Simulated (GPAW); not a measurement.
**Cost against accuracy in the optics of BP**

Settings are changed, step by step, from a base run on BP.

Program: GPAW 26.7.0. Level of theory: DFT, PBE, plane-wave PAW (GPAW data sets), scalar-relativistic, RPA, optical limit. Results are calculated unless marked as measured.

Report form: the programs' logs are mostly left out.

### Step 1. Starting point

The structure is cubic, space group F-43m (No. 216). Conventional cell: a = 4.538 Å, b = 4.538 Å, c = 4.538 Å, α = 90.00°, β = 90.00°, γ = 90.00°. Nearest to P lie 4 B at 1.97 Å. B has 4 P at 1.97 Å nearest. Farther neighbours are not listed.

Structure file:

```xyz
2
Lattice="0.0000 2.2690 2.2690 2.2690 0.0000 2.2690 2.2690 2.2690 0.0000" Properties=species:S:1:pos:R:3 pbc="T T T"
P     3.4035    3.4035    3.4035
B     0.0000    0.0000    0.0000
```

### Step 2. Dielectric function, RPA

Transitions between filled and empty bands, summed over the zone, give the optical response, so mesh, band count and broadening shape it.

The induced potential is part of this response.

df.py

```python
from gpaw.response.df import DielectricFunction

df = DielectricFunction('full.gpw', frequencies={'type': 'nonlinear', 'domega0': 0.03, 'omega2': 8},
                        ecut=50,
                        eta=0.15,
                        nbands=18,
                        txt='df.txt')
for direction in ['x']:
    df.get_dielectric_function(xc='RPA', direction=direction, filename=f'df_{direction}.csv')
```

The run is started by

```console
$ OMP_NUM_THREADS=1 python df.py
```

Wall time 2.8 s (1 thread of Intel Xeon 6975P-C (Granite Rapids), shared host); peak memory 0.2 GiB.

Numbers from this step:

- electronic dielectric constant ε∞, mean over x, y and z (by symmetry where fewer were run): 8.938
- main peak of Im epsilon, first axis: 5.762 eV

The Im ε, E ∥ x has structure finer than the step of the table below, so its rows give means over 0.5 eV, whole bins alone (the curve runs from 0 to 14.0 eV). Peaks (eV: height): 5.77: 30.0, 6.60: 23.8.

Values under the direct gap are tails of Lorentzian lines. Table of Im ε, E ∥ x by photon energy; means over each step:

photon energy (eV), Im ε, E ∥ x and a bar:
```
      0.5        0.0 
      1.0        0.1 
      1.5        0.1 
      2.0        0.2 
      2.5        0.3 
      3.0        0.6 #
      3.5        2.1 ###
      4.0        4.8 ######
      4.5        7.3 ##########
      5.0       10.7 ##############
      5.5       22.3 ##############################
      6.0       22.1 ##############################
      6.5       21.0 ############################
      7.0       14.5 ###################
      7.5        8.3 ###########
      8.0        5.5 #######
      8.5        5.3 #######
      9.0        6.0 ########
      9.5        4.7 ######
     10.0        3.1 ####
     10.5        2.0 ###
     11.0        2.1 ###
     11.5        2.2 ###
     12.0        2.2 ###
     12.5        1.6 ##
     13.0        1.3 ##
     13.5        1.1 #
```

### Step 3. Scissors of 0.4 eV

A scissors shift moves all empty bands up rigidly, as a cheap stand-in for the quasiparticle correction.

df.py, as its differences from that of step 2:

```diff
@@ -6,2 +6,3 @@
                         nbands=18,
+                        eshift=0.4,
                         txt='df.txt')
```

The run is started by

```console
$ OMP_NUM_THREADS=1 python df.py
```

The job ended after 2.9 s (1 thread; peak memory 0.2 GiB).

This step gave:

```
electronic dielectric constant ε∞, mean over x, y and z (by symmetry where fewer were run) : 8.460
main peak of Im epsilon, first axis                                                        : 6.162 eV
```

The Im ε has structure finer than the step of the table below, so its rows give means over 0.5 eV, whole bins alone (the curve runs from 0 to 14.0 eV). Peaks (eV: height): base run 5.77: 30.0, 6.60: 23.8; scissors of 0.4 eV 6.18: 30.0, 7.04: 23.8.

The runs together. Im ε against photon energy; means over each step:

| photon energy (eV) | base run | scissors of 0.4 eV |
| --- | --- | --- |
| 0.5 | 0.0351 | 0.0283 |
| 1.0 | 0.0743 | 0.0593 |
| 1.5 | 0.123 | 0.0967 |
| 2.0 | 0.193 | 0.146 |
| 2.5 | 0.311 | 0.221 |
| 3.0 | 0.615 | 0.355 |
| 3.5 | 2.14 | 0.773 |
| 4.0 | 4.80 | 2.82 |
| 4.5 | 7.29 | 4.93 |
| 5.0 | 10.7 | 8.11 |
| 5.5 | 22.3 | 12.1 |
| 6.0 | 22.1 | 25.0 |
| 6.5 | 21.0 | 19.8 |
| 7.0 | 14.5 | 21.1 |
| 7.5 | 8.33 | 13.1 |
| 8.0 | 5.52 | 7.32 |
| 8.5 | 5.34 | 5.30 |
| 9.0 | 6.04 | 5.67 |
| 9.5 | 4.68 | 5.83 |
| 10.0 | 3.14 | 4.40 |
| 10.5 | 2.03 | 2.88 |
| 11.0 | 2.14 | 1.95 |
| 11.5 | 2.21 | 2.18 |
| 12.0 | 2.20 | 2.25 |
| 12.5 | 1.59 | 2.14 |
| 13.0 | 1.28 | 1.46 |
| 13.5 | 1.15 | 1.24 |

ε∞ goes from 8.94 to 8.46 and the main peak goes from 5.76 to 6.16 eV, at about the same cost.

### Step 4. Scissors of 0.8 eV

The gap is opened by hand; the transitions move up and the static response falls.

df.py, as its differences from that of step 3:

```diff
@@ -6,3 +6,3 @@
                         nbands=18,
-                        eshift=0.4,
+                        eshift=0.8,
                         txt='df.txt')
```

The run is started by

```console
$ OMP_NUM_THREADS=1 python df.py
```

Run time: 2.9 s. Hardware: 1 thread; peak memory 0.2 GiB.

Read-outs, printed or worked out from the files:

* electronic dielectric constant ε∞, mean over x, y and z (by symmetry where fewer were run): 8.037
* main peak of Im epsilon, first axis: 6.560 eV

The Im ε has structure finer than the step of the table below, so its rows give means over 0.25 eV, whole bins alone (the curve runs from 0 to 14.0 eV). Peaks (eV: height): base run 5.765: 30.0, 6.602: 23.8; scissors of 0.8 eV 6.548: 29.9, 7.438: 23.9.

The runs together. Im ε against photon energy; means over each step:

| photon energy (eV) | base run | scissors of 0.8 eV |
| --- | --- | --- |
| 0.25 | 0.0173 | 0.0115 |
| 0.50 | 0.0350 | 0.0231 |
| 0.75 | 0.0537 | 0.0352 |
| 1.00 | 0.0741 | 0.0481 |
| 1.25 | 0.0967 | 0.0620 |
| 1.50 | 0.123 | 0.0773 |
| 1.75 | 0.154 | 0.0946 |
| 2.00 | 0.192 | 0.114 |
| 2.25 | 0.241 | 0.138 |
| 2.50 | 0.307 | 0.166 |
| 2.75 | 0.407 | 0.201 |
| 3.00 | 0.584 | 0.245 |
| 3.25 | 1.04 | 0.306 |
| 3.50 | 1.96 | 0.396 |
| 3.75 | 4.03 | 0.550 |
| 4.00 | 4.80 | 0.920 |
| 4.25 | 5.10 | 1.74 |
| 4.50 | 7.34 | 3.56 |
| 4.75 | 9.24 | 4.85 |
| 5.00 | 10.2 | 4.98 |
| 5.25 | 14.7 | 6.67 |
| 5.50 | 22.2 | 9.17 |
| 5.75 | 28.9 | 9.78 |
| 6.00 | 21.2 | 13.5 |
| 6.25 | 17.4 | 20.5 |
| 6.50 | 21.8 | 28.4 |
| 6.75 | 20.1 | 23.4 |
| 7.00 | 14.1 | 17.2 |
| 7.25 | 11.5 | 20.9 |
| 7.50 | 8.12 | 21.5 |
| 7.75 | 6.03 | 14.9 |
| 8.00 | 5.58 | 12.0 |
| 8.25 | 4.91 | 8.89 |
| 8.50 | 5.31 | 6.24 |
| 8.75 | 6.17 | 5.71 |
| 9.00 | 6.21 | 5.03 |
| 9.25 | 5.27 | 5.15 |
| 9.50 | 4.71 | 6.03 |
| 9.75 | 3.92 | 6.38 |
| 10.00 | 3.11 | 5.43 |
| 10.25 | 2.50 | 4.86 |
| 10.50 | 1.98 | 4.09 |
| 10.75 | 1.88 | 3.29 |
| 11.00 | 2.20 | 2.61 |
| 11.25 | 2.17 | 2.10 |
| 11.50 | 2.20 | 1.84 |
| 11.75 | 2.29 | 2.17 |
| 12.00 | 2.15 | 2.19 |
| 12.25 | 2.07 | 2.20 |
| 12.50 | 1.52 | 2.29 |
| 12.75 | 1.35 | 2.20 |
| 13.00 | 1.29 | 2.13 |
| 13.25 | 1.17 | 1.63 |
| 13.50 | 1.17 | 1.37 |
| 13.75 | 1.10 | 1.33 |

ε∞ goes from 8.94 to 8.04 and the main peak goes from 5.76 to 6.56 eV, at about the same cost.

### Step 5. Scissors of 1.2 eV

df.py, as its differences from that of step 4:

```diff
@@ -6,3 +6,3 @@
                         nbands=18,
-                        eshift=0.8,
+                        eshift=1.2,
                         txt='df.txt')
```

The run is started by

```console
$ OMP_NUM_THREADS=1 python df.py
```

Wall time 2.8 s (1 thread); peak memory 0.2 GiB.

Numbers from this step:

- electronic dielectric constant ε∞, mean over x, y and z (by symmetry where fewer were run): 7.664
- main peak of Im epsilon, first axis: 6.961 eV

The Im ε has structure finer than the step of the table below, so its rows give means over 0.5 eV, whole bins alone (the curve runs from 0 to 14.0 eV). Peaks (eV: height): base run 5.77: 30.0, 6.60: 23.8; scissors of 1.2 eV 6.99: 29.9, 7.79: 23.8.

The runs together. Im ε against photon energy; means over each step:

| photon energy (eV) | base run | scissors of 1.2 eV |
| --- | --- | --- |
| 0.5 | 0.0351 | 0.0193 |
| 1.0 | 0.0743 | 0.0399 |
| 1.5 | 0.123 | 0.0635 |
| 2.0 | 0.193 | 0.0925 |
| 2.5 | 0.311 | 0.131 |
| 3.0 | 0.615 | 0.186 |
| 3.5 | 2.14 | 0.275 |
| 4.0 | 4.80 | 0.462 |
| 4.5 | 7.29 | 1.26 |
| 5.0 | 10.7 | 4.08 |
| 5.5 | 22.3 | 5.65 |
| 6.0 | 22.1 | 9.36 |
| 6.5 | 21.0 | 16.4 |
| 7.0 | 14.5 | 26.2 |
| 7.5 | 8.33 | 18.8 |
| 8.0 | 5.52 | 18.7 |
| 8.5 | 5.34 | 10.8 |
| 9.0 | 6.04 | 6.07 |
| 9.5 | 4.68 | 5.09 |
| 10.0 | 3.14 | 6.19 |
| 10.5 | 2.03 | 5.23 |
| 11.0 | 2.14 | 3.78 |
| 11.5 | 2.21 | 2.42 |
| 12.0 | 2.20 | 1.99 |
| 12.5 | 1.59 | 2.21 |
| 13.0 | 1.28 | 2.25 |
| 13.5 | 1.15 | 1.92 |

ε∞ goes from 8.94 to 7.66 and the main peak goes from 5.76 to 6.96 eV, at about the same cost.

### Step 6. Scissors of 1.6 eV

df.py, as its differences from that of step 5:

```diff
@@ -6,3 +6,3 @@
                         nbands=18,
-                        eshift=1.2,
+                        eshift=1.6,
                         txt='df.txt')
```

The run is started by

```console
$ OMP_NUM_THREADS=1 python df.py
```

Wall time 2.8 s (1 thread); peak memory 0.2 GiB.

Numbers from this step:

- electronic dielectric constant ε∞, mean over x, y and z (by symmetry where fewer were run): 7.330
- main peak of Im epsilon, first axis: 7.361 eV

The Im ε has structure finer than the step of the table below, so its rows give means over 0.5 eV, whole bins alone (the curve runs from 0 to 14.0 eV). Peaks (eV: height): base run 5.77: 30.0, 6.60: 23.8; scissors of 1.6 eV 7.38: 29.9, 8.21: 23.9.

The runs together. Table of Im ε by photon energy; means over each step:

| photon energy (eV) | base run | scissors of 1.6 eV |
| --- | --- | --- |
| 0.5 | 0.0351 | 0.0162 |
| 1.0 | 0.0743 | 0.0334 |
| 1.5 | 0.123 | 0.0528 |
| 2.0 | 0.193 | 0.0760 |
| 2.5 | 0.311 | 0.105 |
| 3.0 | 0.615 | 0.145 |
| 3.5 | 2.14 | 0.204 |
| 4.0 | 4.80 | 0.305 |
| 4.5 | 7.29 | 0.536 |
| 5.0 | 10.7 | 1.63 |
| 5.5 | 22.3 | 4.53 |
| 6.0 | 22.1 | 6.46 |
| 6.5 | 21.0 | 9.91 |
| 7.0 | 14.5 | 19.3 |
| 7.5 | 8.33 | 24.5 |
| 8.0 | 5.52 | 20.0 |
| 8.5 | 5.34 | 16.6 |
| 9.0 | 6.04 | 9.57 |
| 9.5 | 4.68 | 5.78 |
| 10.0 | 3.14 | 5.17 |
| 10.5 | 2.03 | 6.22 |
| 11.0 | 2.14 | 4.96 |
| 11.5 | 2.21 | 3.47 |
| 12.0 | 2.20 | 2.22 |
| 12.5 | 1.59 | 2.08 |
| 13.0 | 1.28 | 2.21 |
| 13.5 | 1.15 | 2.24 |

ε∞ goes from 8.94 to 7.33 and the main peak goes from 5.76 to 7.36 eV, at about the same cost.

### Step 7. Scissors of 2 eV

df.py, as its differences from that of step 6:

```diff
@@ -6,3 +6,3 @@
                         nbands=18,
-                        eshift=1.6,
+                        eshift=2.0,
                         txt='df.txt')
```

The run is started by

```console
$ OMP_NUM_THREADS=1 python df.py
```

Elapsed: 2.8 s, on 1 thread; peak memory 0.2 GiB.

This step gave:

- electronic dielectric constant ε∞, mean over x, y and z (by symmetry where fewer were run): 7.029
- main peak of Im epsilon, first axis: 7.760 eV

The Im ε has structure finer than the step of the table below, so its rows give means over 0.25 eV, whole bins alone (the curve runs from 0 to 14.0 eV). Peaks (eV: height): base run 5.765: 30.0, 6.602: 23.8; scissors of 2 eV 7.788: 29.8, 8.641: 23.8.

The runs together. Table of Im ε by photon energy; means over each step:

| photon energy (eV) | base run | scissors of 2 eV |
| --- | --- | --- |
| 0.25 | 0.0173 | 0.00685 |
| 0.50 | 0.0350 | 0.0138 |
| 0.75 | 0.0537 | 0.0209 |
| 1.00 | 0.0741 | 0.0283 |
| 1.25 | 0.0967 | 0.0361 |
| 1.50 | 0.123 | 0.0444 |
| 1.75 | 0.154 | 0.0534 |
| 2.00 | 0.192 | 0.0633 |
| 2.25 | 0.241 | 0.0742 |
| 2.50 | 0.307 | 0.0864 |
| 2.75 | 0.407 | 0.100 |
| 3.00 | 0.584 | 0.117 |
| 3.25 | 1.04 | 0.136 |
| 3.50 | 1.96 | 0.159 |
| 3.75 | 4.03 | 0.187 |
| 4.00 | 4.80 | 0.222 |
| 4.25 | 5.10 | 0.269 |
| 4.50 | 7.34 | 0.334 |
| 4.75 | 9.24 | 0.432 |
| 5.00 | 10.2 | 0.607 |
| 5.25 | 14.7 | 1.07 |
| 5.50 | 22.2 | 1.99 |
| 5.75 | 28.9 | 4.04 |
| 6.00 | 21.2 | 4.83 |
| 6.25 | 17.4 | 5.13 |
| 6.50 | 21.8 | 7.37 |
| 6.75 | 20.1 | 9.26 |
| 7.00 | 14.1 | 10.3 |
| 7.25 | 11.5 | 14.7 |
| 7.50 | 8.12 | 22.3 |
| 7.75 | 6.03 | 28.8 |
| 8.00 | 5.58 | 21.3 |
| 8.25 | 4.91 | 17.5 |
| 8.50 | 5.31 | 21.9 |
| 8.75 | 6.17 | 20.1 |
| 9.00 | 6.21 | 14.2 |
| 9.25 | 5.27 | 11.5 |
| 9.50 | 4.71 | 8.21 |
| 9.75 | 3.92 | 6.09 |
| 10.00 | 3.11 | 5.61 |
| 10.25 | 2.50 | 4.94 |
| 10.50 | 1.98 | 5.36 |
| 10.75 | 1.88 | 6.22 |
| 11.00 | 2.20 | 6.25 |
| 11.25 | 2.17 | 5.33 |
| 11.50 | 2.20 | 4.76 |
| 11.75 | 2.29 | 3.96 |
| 12.00 | 2.15 | 3.15 |
| 12.25 | 2.07 | 2.53 |
| 12.50 | 1.52 | 2.01 |
| 12.75 | 1.35 | 1.91 |
| 13.00 | 1.29 | 2.21 |
| 13.25 | 1.17 | 2.20 |
| 13.50 | 1.17 | 2.23 |
| 13.75 | 1.10 | 2.32 |

ε∞ goes from 8.94 to 7.03 and the main peak goes from 5.76 to 7.76 eV, at about the same cost.

### Step 8. Runs side by side

Times are for 1 thread of Intel Xeon 6975P-C (Granite Rapids), shared host. The runs compared:

| no. | run | electronic dielectric constant ε∞, mean over x, y and z (by symmetry where fewer were run) | main peak of Im epsilon, first axis (eV) | time | memory (GiB) |
| --- | --- | --- | --- | --- | --- |
| 1 | dielectric function, RPA | 8.938 | 5.762 | 2.8 s | 0.2 |
| 2 | scissors of 0.4 eV | 8.460 | 6.162 | 2.9 s | 0.2 |
| 3 | scissors of 0.8 eV | 8.037 | 6.560 | 2.9 s | 0.2 |
| 4 | scissors of 1.2 eV | 7.664 | 6.961 | 2.8 s | 0.2 |
| 5 | scissors of 1.6 eV | 7.330 | 7.361 | 2.8 s | 0.2 |
| 6 | scissors of 2 eV | 7.029 | 7.760 | 2.8 s | 0.2 |

### Step 9. Summary of results

| Item | Value |
| --- | --- |
| electronic dielectric constant ε∞, mean over x, y and z (by symmetry where fewer were run) (RPA) | 8.94 |
| main peak of Im epsilon, first axis | 5.76 eV |

In words: ε∞ moves most in “scissors of 2 eV” (-21 %), “scissors of 1.6 eV” (-18 %) and “scissors of 1.2 eV” (-14 %). Local fields change the static value along x from 9.42 to 8.94 (-5 %). Across the runs of step 8 the electronic dielectric constant ε∞, mean over x, y and z (by symmetry where fewer were run) runs from 7.03 (scissors of 2 eV) to 8.94 (dielectric function, RPA). Excitons and phonon-assisted transitions are missing; PBE gaps are as a rule too small, which pulls the onset down and ε∞ up. The sum runs over mesh points, so small or evenly spaced maxima can still be ripples of the mesh.

[Machine, clock and banner lines and Python warnings are left out of the logs.]

[Logs are printed without paths, hosts, clocks, repeated set-up lines and the standing remarks that a program may print on its own settings, such as how far it seeks lower states.]

[Hosts, paths, dates, database ids (printed as entryN), source tags and the programs' standing remarks are cut or masked in the printed files.]
